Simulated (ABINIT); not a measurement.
# AgCl (Pm-3m): G0W0 on several meshes in ABINIT, part 2 of 2

How does the mesh move the gap of AgCl (Pm-3m)?

ABINIT 10.8.3; LDA and many-body steps on it, plane waves. Known limits of the many-body steps: not at the basis limit; d shell near the gap, gap tends to lie low; no spin-orbit coupling; coarse k mesh.

So far. Step 4 (4×4×4): The gap on the mesh goes from 0.27 eV to 1.70 eV, a correction of +1.43 eV. Step 5 (Empty states on the mesh, 6×6×6 mesh, 68 bands): On this mesh the gap is 0.273 eV.

## Step 7: 6×6×6

This step: G0W0 on LDA, plane waves, norm-conserving pseudopotentials.

run.abi reads:

```
acell 3*1.0 Angstrom
rprim 
  3.433973000000 0.000000000000 0.000000000000
  0.000000000000 3.433973000000 0.000000000000
  0.000000000000 0.000000000000 3.433973000000
ntypat 2
znucl 47 17
natom 2
typat 1 2
xred 
  0.000000000000 0.000000000000 0.000000000000
  0.500000000000 0.500000000000 0.500000000000
pp_dirpath "pseudos"
pseudos "Ag.upf, Cl.upf"
ecut 39
ngkpt 6 6 6
nshiftk 1
shiftk 0 0 0
kptopt 1
chksymbreak 0
istwfk *1
occopt 1
irdwfk 1
optdriver 4
nband 62
gwcalctyp 0
ecutsigx 39
symsigma 1
nkptgw 2
kptgw 
  0.5000000000 0.0000000000 0.0000000000
  0.0000000000 0.0000000000 0.0000000000
bdgw 
  12 15
  11 16
ecuteps 5.2
irdscr 1
ppmodel 1
indata_prefix "in"
outdata_prefix "out"
tmpdata_prefix "tmp"
```

On the command line:

```bash
$ OMP_NUM_THREADS=1 mpirun -n 4 abinit run.abi > log
```

Numbers of over 12 decimals in the logs are rounded to 6 here.

What it wrote:

```text
.Version 10.8.3 of ABINIT. v10.8.2 released Aug 2026.

 Symmetries : space group Pm -3 m (#221); Bravais cP (primitive cubic)
[... echo of the input left out ...]
== DATASET  1 ==================================================================
-   mpi_nproc: 4, omp_nthreads: 1 (-1 if OMP is not activated)

--- !DatasetInfo
iteration_state: {dtset: 1, }
dimensions: {natom: 2, nkpt: 20, mband: 62, nsppol: 1, nspinor: 1, nspden: 1, mpw: 3200, }
cutoff_energies: {ecut:  39.0, pawecutdg:  -1.0, }
electrons: {nelect:   2.60000000E+01, charge:   0.00000000E+00, occopt:   1.00000000E+00, tsmear:   1.00000000E-02, }

 SIGMA: Calculation of the GW corrections

 Based on a program developped by R.W. Godby, V. Olevano, G. Onida, and L. Reining.
 Incorporated in ABINIT by V. Olevano, G.-M. Rignanese, and M. Torrent.
.Using double precision arithmetic ; gwpc =  8

[... cell and pseudopotentials left out ...]
--------------------------------------------------------------------------------

 ==== K-mesh for the wavefunctions ====
 Number of points in the irreducible wedge :    20
[... list of points left out ...]
 Together with 48 symmetry operations and time-reversal symmetry
 yields   216 points in the full Brillouin Zone.

 ==== Q-mesh for screening function ====
 Number of points in the irreducible wedge :    20
[... list of points left out ...]
 Together with 48 symmetry operations and time-reversal symmetry
 yields   216 points in the full Brillouin Zone.

 vcoul_init : cutoff-mode = AUXILIARY_FUNCTION
 q-points for optical limit:   1
     1)      0.000010    0.000020    0.000030
 setmesh: FFT mesh size selected  =    40x   40x   40
          total number of points  =        64000

 Number of electrons calculated from density =   26.0000; Expected =   26.0000
[...]
number of omega for Sigma on real axis              0
 max omega for Sigma on real axis  [eV]           0.00
 zcut for avoiding poles [eV]                     0.10

 EPSILON^-1 parameters (SCR file):
 dimension of the eps^-1 matrix on file            171
 dimension of the eps^-1 matrix used               171
 number of plane-waves for wavefunctions          3191
 number of bands                                    62
 number of q-points in IBZ                          20
 number of frequencies                               2
 number of real frequencies                          1
 number of imag frequencies                          1

 matrix elements of self-energy operator (all in [eV])

 Perturbative Calculation

--- !SelfEnergy_ee
iteration_state: {dtset: 1, }
kpoint     : [   0.500,    0.000,    0.000, ]
spin       : 1
KS_gap     :    4.617
QP_gap     :    6.027
Delta_QP_KS:    1.410
data: !SigmaeeData |
     Band     E0 <VxcDFT>   SigX SigC(E0)      Z dSigC/dE  Sig(E)    E-E0       E
       12   4.514 -18.971 -23.648   3.779   0.787  -0.270 -19.677  -0.707   3.808
       13   4.514 -18.971 -23.648   3.779   0.787  -0.270 -19.677  -0.707   3.808
       14   9.131 -10.719  -5.877  -3.988   0.825  -0.213 -10.015   0.704   9.835
[...]
--- !SelfEnergy_ee
iteration_state: {dtset: 1, }
kpoint     : [   0.000,    0.000,    0.000, ]
spin       : 1
KS_gap     :    1.787
QP_gap     :    3.297
Delta_QP_KS:    1.510
data: !SigmaeeData |
     Band     E0 <VxcDFT>   SigX SigC(E0)      Z dSigC/dE  Sig(E)    E-E0       E
[...]
15  13.687 -12.373  -7.156  -4.135   0.820  -0.219 -11.485   0.888  14.575
       16  13.687 -12.373  -7.156  -4.135   0.820  -0.219 -11.485   0.888  14.575

== END DATASET(S) ==============================================================
================================================================================

 -outvars: echo values of variables after computation  --------
           etotal      0.0000000000E+00
            nband          62
             nkpt          20
          spgroup         221
 [... the other variables as echoed above ...]

 Calculation completed.
```

Numbers from this step:

```yaml
g0w0_gap_on_the_points_computed: 1.721 eV
starting_gap_on_the_mesh: 0.2732 eV
k_of_the_valence_top: 0.5, 0, 0
k_of_the_conduction_bottom: 0, 0, 0
z_at_the_valence_top: 0.787
z_at_the_conduction_bottom: 0.821
least_direct_g0w0_gap_on_the_computed_points: 3.297 eV
```

Against G0W0 in ABINIT (4×4×4 mesh, 62 bands, screening to 141.5 eV, Godby-Needs plasmon pole), the gap moves by +0.017 eV.

## Step 8: The runs together

```csv
run,mesh,bands,screening cutoff (eV),DFT gap (eV),gap on the mesh (eV),direct (eV),ε∞ used
4×4×4,4×4×4,62,141.5,0.273,1.704,3.291,8.35
6×6×6,6×6×6,62,141.5,0.273,1.721,3.297,6.73
```

## Step 9: Summary of results

| Item | Value |
| --- | --- |
| 4×4×4 | 1.704 eV |
| 6×6×6 | 1.721 eV |
| known limits | not at the basis limit; d shell near the gap, gap tends to lie low; no spin-orbit coupling; coarse k mesh |

What this shows: 6×6×6: +0.017 eV against 4×4×4. Bands and cutoff are finite, so the gap is not at the basis limit. The miss can reach some tenths of an eV and take either sign; the mesh is an error of its own. In the G0W0 runs levels were corrected at 2 k points alone, so a gap called «on the mesh» is the least over those, and an edge elsewhere would be missed. The 4×4×4 mesh is coarse for this cell, which bears on the long-range parts of exchange and screening. A d shell, filled or nearly so, lies near the gap. One-shot GW converges very slowly in bands there, not always from below, and on a semilocal start the gap tends to come out low; starts rich in exact exchange can overshoot instead. The many-body steps are scalar-relativistic: spin-orbit coupling is not in them.

[Paths, hosts, dates, memory and timing lines, banners, echoed tables and standing remarks are left out of the program output.]

[Logs are printed without paths, hosts, clocks, repeated set-up lines and the standing remarks that a program may print on its own settings, such as how far it seeks lower states.]

[Runs of the session that timed out or met a known fault of the program may be left out.]

[Hosts, paths, dates, database ids (printed as entryN), source tags and the programs' standing remarks are cut or masked in the printed files.]

[G0W0 gaps are taken among the corrected bands and points alone; a level outside them can change the order at an edge.]

[Where the unnamed code stands beside ABINIT at settings called matched, ABINIT's density can come from a denser mesh and the files from another edition; pairs whose starting gaps differed by over 0.03 eV were left out, so agreement reads better than it is.]
